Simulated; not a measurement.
# Charge state −1 of V_Ga-H2 in GaAs (F-43m), part 2 of 2

One charge state (−1) of a complex in GaAs (F-43m), run in a cell of 64 host atoms with 1 Ga taken out and 2 H put in.

Plane-wave PAW DFT, PBE; relaxation and single points of a defect supercell at fixed charge in a uniform background.

So far. Step 2 (Relaxing the atoms, PBE): Neighbours of the added atoms: H64: As8 1.52, H65 2.10, As46 2.90 Å; H65: As31 1.52, H64 2.10, As53 2.90 Å.

## Step 3: Single point

Level of this step: plane-wave PAW DFT, PBE; single point of a charged defect supercell on the structure relaxed with PBE.

The relaxed structure is kept and the sampling changed to a 2×2×2 shifted mesh. This run also reports how far each state near the gap is spread.

The sampling is now a 2×2×2 shifted mesh.

The input, qm1.point/input.yaml:

```yaml
crystal:
  checkpoint: "../qm1.relax_smeared.run"
  host: checkpoint
total_charge: -1
basis:
  ecutwfc: 420
  xc_grid: 2
hamiltonian:
  xc: pbe
kpoints:
  mp_grid: { grid: [2, 2, 2], shift: [0.5, 0.5, 0.5] }
scf:
  occupations: { method: fermi_dirac, width: 0.01 }
  max_iter: 80
output:
  forces: true
  eigenvalues: true
  charged_corrections:
    epsilon: 15.8
    static_epsilon: 18.01
    defect_position: [0.5, 0.5, 0.5]
  eigenstates: { localisation: true }
  populations: true
  band_densities: [{ bands: [v1, v1] }, { bands: [c1, c1] }]
  write_density: true
  write_potential: true
  volumetric_format: npy
checkpoint:
  read: "../qm1.relax_smeared.run"
  write: "../qm1.point.run"
  compress: false
  write_wavefunctions: false
  write_every: 100000
```

On the command line:

```bash
dft run input.yaml --threads 4 --pin off --max-ram 14131MiB --backend cpu --events-out ev --progress --plain --runs-dir out
```

Numbers of over 12 decimals in the logs are rounded to 6 here.

Output:

```text
[...]
crystal.checkpoint: the structure is that of <dir>, a `relax` run, at its step 7: its result, under pbe at a charge of -1 e; 65 atoms read, 0 with a starting moment; crystal.structure_sha256 for this input is
[...]
Crystal: 65 atoms, lattice volume = 1515.719 Å³
Basis set: ecut = 420 eV, 29423 PW (Γ), exchange–correlation on 160×160×160 points (8 copies of the dense FFT grid, shifted against one another)
Bands: 532, of which v1, the nominal top of the filled ones, is band 443 counted from 1 (442 counted from 0)
Symmetry: 1 space group operations
[...]
k-points: 4 of 8 (time reversal used)
[...]
iter 1 solved again at ethr=1.96e-5 eV; its pass at ethr=3.10e-3 eV (dr2=1.74e-1 eV) is discarded
[...]
SCF iter   9: F=-272714.541616 eV  HF=-272714.541616 eV  |F-HF|=4.32e-8  |Δ(HF+E_count)|=   1.40e-7  Δρ=1.12e-6  dr2=1.78e-8  ethr=1.13e-11  ⟨swp⟩=7.0  Hψ=14304  notcnv=0
SCF 1 converged in 9 iterations: F = -272714.541616 eV  dr2 = 1.78e-8
[...]
SCF converged after 9 iterations
Free energy (F): -272714.541616 eV
[...]
Internal energy: -272714.541616 eV  (E = F + TS)
E sigma→0 (E₀):  -272714.541616 eV
Fermi energy:    7.917270 eV
[...]
--- Forces (eV/Å), atoms counted from 1 ---
  atom   1  Ga     0.00055997     0.00020435     0.00132732
  atom   2  Ga     0.00777511     0.00325207    -0.00361438
  [... 5 atoms left out ...]
  atom   8  As    -0.02664013     0.01605702    -0.01755002
  [... 22 atoms left out ...]
  atom  31  As    -0.03005817    -0.01517631     0.01702907
  [... 12 atoms left out ...]
  atom  44  Ga    -0.00199946     0.05634791    -0.01673282
  [... 1 atom left out ...]
  atom  46  As    -0.04073546    -0.10924061    -0.10783547
  [... 4 atoms left out ...]
  atom  51  Ga    -0.00274088     0.01649887    -0.05681792
  [... 1 atom left out ...]
  atom  53  As    -0.03975726     0.10963246     0.11018283
  [... 4 atoms left out ...]
  atom  58  Ga    -0.00310602    -0.01674808     0.05664884
  atom  59  Ga    -0.00231005    -0.05818375     0.01532425
  [... 4 atoms left out ...]
  atom  64  H      0.13195186     0.10587177    -0.10659791
  atom  65  H      0.13430730    -0.10644912     0.10708523
  max |Σ_I F_I| component: 2.68e-5 eV/Å
--- Charged-cell corrections in eV (Makov–Payne, q = -1.000 e, ε = 15.800 of the electrons, 18.010 with the ions) ---
[...]
E_corr1          = +0.112555  (monopole, q²α_M/2εL)
  F Makov-Payne    = n/a  (the rows are of the electrons' constant alone; dft place-levels tells what screens the charge)
[...]
--- Band table (eV) ---
[...]
[... further k-points left out ...]
--- Löwdin populations: 65 sites ---
  site symbol       q [e]
     0     Ga     12.9551
     1     Ga     12.9566
  [... 5 atoms left out ...]
     7     As     14.9392
  [... 22 atoms left out ...]
    30     As     14.9391
  [... 12 atoms left out ...]
    43     Ga     12.9581
  [... 1 atom left out ...]
    45     As     15.1510
  [... 4 atoms left out ...]
    50     Ga     12.9581
  [... 1 atom left out ...]
    52     As     15.1510
  [... 4 atoms left out ...]
    57     Ga     12.9582
    58     Ga     12.9581
  [... 4 atoms left out ...]
    63      H      0.9662
    64      H      0.9662
  spilling = 0.001514 (of n_electrons = 886.000000)
--- Band densities, each state counted as filled ---
  window                                       electrons  max residual (eV)  cut levels
  bands: [v1, v1]                               2.000000            9.5e-10           0
  bands: [c1, c1]                               2.000000             1.0e-4           0
```

Wall time 4.9 min (4 threads of Arm Neoverse V2, shared host); peak memory 9.6 GiB.

Under PBE at a 2×2×2 shifted mesh the largest force component on this structure is 0.13 eV/Å, so it isn't at rest in these settings.

From eigenstates.tsv, first k-point; energies on the run's zero. The participation number counts the atoms that a state is spread over, of 65; bands count from 0.

```
spin  band  energy (eV)  occupation  participation  largest share on  share
both   437        6.595        2.00           39.0              As13   0.06
both   438        6.746        2.00           45.1              As53   0.06
both   439        6.753        2.00           46.5              As40   0.04
both   440        6.990        2.00           40.0              As53   0.06
both   441        7.186        2.00           51.4              As53   0.03
both   442        7.411        2.00           17.1              As53   0.15
both   443        8.425        0.00           60.9              Ga34   0.02
both   444        8.810        0.00           59.5               Ga3   0.02
both   445        9.133        0.00           54.4              Ga25   0.03
both   446        9.159        0.00           61.6              Ga57   0.02
both   447        9.193        0.00           59.7               Ga4   0.02
```

Under PBE at the first k-point of a 2×2×2 shifted mesh, the highest filled state is spread over 17 of 65 atoms, and the lowest empty one, 1.01 eV above it, is spread over 61 of 65 atoms.

Löwdin populations of the atoms near the centre, and their excess over far atoms of the same element, which can also hold differences between inequivalent host sites (the log counts sites from 0):

```
atom  distance from the centre (Å)  electrons  excess
 H65                          1.24      0.966       -
 H64                          1.25      0.966       -
As53                          2.26     15.151   0.119
As46                          2.26     15.151   0.119
As31                          2.76     14.939  -0.093
 As8                          2.76     14.939  -0.093
Ga59                          3.98     12.958   0.002
Ga58                          3.98     12.958   0.002
```

Smooth density of the highest filled band in the ac plane at fractional y = 0.500, through the centre, with atoms of Ga within 0.45 Å of it.

Ten even steps from '_' (0.00 × 1e-2 Å⁻³) to '@' (1.48 × 1e-2 Å⁻³), each cell a mean:
```
..______________________________________________________________
____..__________________________________________________________
____________________________________________________....________
__________________________________________________..::::..______
__________________________________________________........______
______________..::____________________________..--..____________
____________________________________________..::::______________
__________________________________..::....__..........__________
________________________________::==****==..________..__________
______________________________..--**@@@@##--____________________
________________________________..--++++==::____________________
..__________________________________......______________________
__________________________________..::::::..____________________
________________________________::++##%%**--____________________
______________________________..--**@@@@**::____________________
________________________________..--====::..______....__________
____________________________________..______......______________
________________..__________________________..::--..____________
________________..______________________________..__....________
__________________________________________________..::::..______
__________________________________________________........______
________________________________________________________________
________________________________________________________________
::______________________________..____________________________..
```
Columns run along a (11.5 Å), rows up along c (11.5 Å). Atoms in or near the plane, at fractional coordinates: Ga at (0.00, 0.00), Ga at (0.25, 0.24), Ga at (0.00, 0.50), Ga at (0.25, 0.76), Ga at (0.50, 0.00), Ga at (0.75, 0.26), Ga at (0.75, 0.74).

Smooth density of the lowest empty band in the ac plane at fractional y = 0.500, through the centre, with atoms of Ga within 0.45 Å of it.

Ten even steps from '_' (-1.48 × 1e-2 Å⁻³) to '@' (0.51 × 1e-2 Å⁻³), each cell a mean:
```
**%%%%%%################%%%%@@%%++@@@@%%%%################%%%%##
%%%%%%####################%%%%@@@@@@%%%%####################%%%%
%%##############%%##########%%%%%%%%##########################%%
############%%%%%%%%##########%%%%##########%%%%%%%%############
########%%%%@@@@@@@@%%%%##################%%%%@@@@@@%%%%########
######%%%%@@@@==..%%@@%%%%##############%%%%@@**==@@@@%%########
########%%%%@@%%##@@@@%%%%##############%%%%@@**++@@@@%%########
##########%%%%@@@@@@%%%%####################%%%%%%%%%%##########
%%############%%%%%%##########################%%%%%%##########%%
%%%%%%######################################################%%%%
@@@@@@%%################################################%%%%@@@@
__%%@@%%%%############################################%%%%@@@@++
++@@@@%%%%##############################################%%%%@@%%
@@@@%%%%##################################################%%%%@@
%%%%############%%##########################################%%%%
############%%%%%%%%%%######################%%%%%%%%############
##########%%@@@@@@@@@@%%##################%%%%%%%%@@%%##########
######%%%%@@@@**--@@@@%%%%##############%%%%@@==::%%@@%%########
########%%@@@@**==@@@@%%%%################%%@@%%##@@@@%%########
##########%%%%@@@@@@%%######################%%@@@@@@%%##########
############%%%%%%%%##########%%%%%%##########%%%%%%############
%%%%########################%%%%@@%%%%########################%%
%%%%%%####################%%@@@@@@@@@@%%##################%%%%%%
--%%%%%%################%%@@@@**__%%@@%%%%##############%%%%%%**
```
Columns run along a (11.5 Å), rows up along c (11.5 Å). Atoms in or near the plane, at fractional coordinates: Ga at (0.00, 0.00), Ga at (0.25, 0.24), Ga at (0.00, 0.50), Ga at (0.25, 0.76), Ga at (0.50, 0.00), Ga at (0.75, 0.26), Ga at (0.75, 0.74).

Electrostatic potential energy in the ac plane at fractional y = 0.500, through the centre, with atoms of Ga within 0.45 Å of it. With pseudopotentials it is smooth inside the atoms' cores, unlike the true potential.

Ten even steps from '0' (-15 eV) to '9' (12 eV), each cell a mean:
```
00379999999986100037999999998510
24789999999998632468999999999853
88899999999999888889999999999988
99999876568899999999988778899999
99998720015899999999874113689999
99998500002799999999850000389999
99998610003899999999850000389999
99999864357899999999974213689999
99999988889999999999888878899999
67889999999999999999999999999887
01589999999999999999999999998731
00279999999999999999999999998500
00379999999999999999999999998610
24789999999999999999999999999853
88899999999999999999999999999988
99999887778999999999987656889999
99998741126899999999862001589999
99998500002799999999840000279999
99998500003799999999861000489999
99998742136899999999986435789999
99999888788999999999998888999999
67889999999998876788999999999886
02589999999997410158999999998730
00279999999985000027999999998500
```
Columns run along a (11.5 Å; values clipped at the 3rd and 97th percentile), rows up along c (11.5 Å). Atoms in or near the plane, at fractional coordinates: Ga at (0.00, 0.00), Ga at (0.25, 0.24), Ga at (0.00, 0.50), Ga at (0.25, 0.76), Ga at (0.50, 0.00), Ga at (0.75, 0.26), Ga at (0.75, 0.74).

From the caveats of place-levels on the PBE run of this state at a 2×2×2 shifted mesh, each cut to its opening words:

- charge −1: it parts from the run at its places by a charge that spreads by about 3.8 Å along one vector (2 Å or more is wide), by its potential at epsilon 15.8, taken for [...]
- charge −1: its displacements don't fall off away from the defect: farther atoms stand 0.027 Å off the host's places

## Step 4: Outcome

- charge: −1
- total moment: none, the run has no spin polarisation
- energy gained in the first finished relaxation of this state as set up: 1.25 eV, from the start as set up
- largest displacement from the places given at the start: 0.32 Å
- atoms nearest to the centre: H 1.24, H 1.25, As 2.26, As 2.26, As 2.76, As 2.76 Å
- highest filled state at the first k-point: spread over 17 of 65 atoms
- lowest empty state at the first k-point: 1.01 eV above it, spread over 61 of 65 atoms

**Reading.** At charge −1 the cell relaxes by 1.25 eV from its start (a figure that depends in part on that start) in its first finished relaxation; after the last one (PBE) atoms stand up to 0.32 Å from the places given at the start; at the first k-point the highest filled state is spread over 17 of 65 atoms and the lowest empty one lies 1.01 eV above it. place-levels (PBE) holds charge −1 at 0 μB (lowest) and 2 μB (1.08 eV over the lowest), and puts (0/−1) at 0.03 eV above the valence top, with a gap of 0.17 eV. The energy fell by 1.250 eV from the randomly displaced start; against the sites as typed, H64 ends farthest off, by 0.32 Å, once the mean shift is taken out. Against a neutral run at the same places, place-levels reads the difference in charge as wide (3.81 Å where it is widest against the cell, wide from 1.99 Å); the carrier so read can be that of either run. Limits: PBE makes the gap too small and tends to spread out bound carriers; force components of up to 0.13 eV/Å remain in a run at the final settings.

[Logs are printed without paths, hosts, clocks, repeated set-up lines and the standing remarks that a program may print on its own settings, such as how far it seeks lower states.]

[Hosts, paths, dates, database ids (printed as entryN), source tags and the programs' standing remarks are cut or masked in the printed files.]

[A defect's name tells the site on which it was built; relaxed atoms can leave that site.]

[For some hosts the program warned that the k-mesh of the response run may be too coarse for force constants and the static dielectric constant; such warnings are not shown here.]
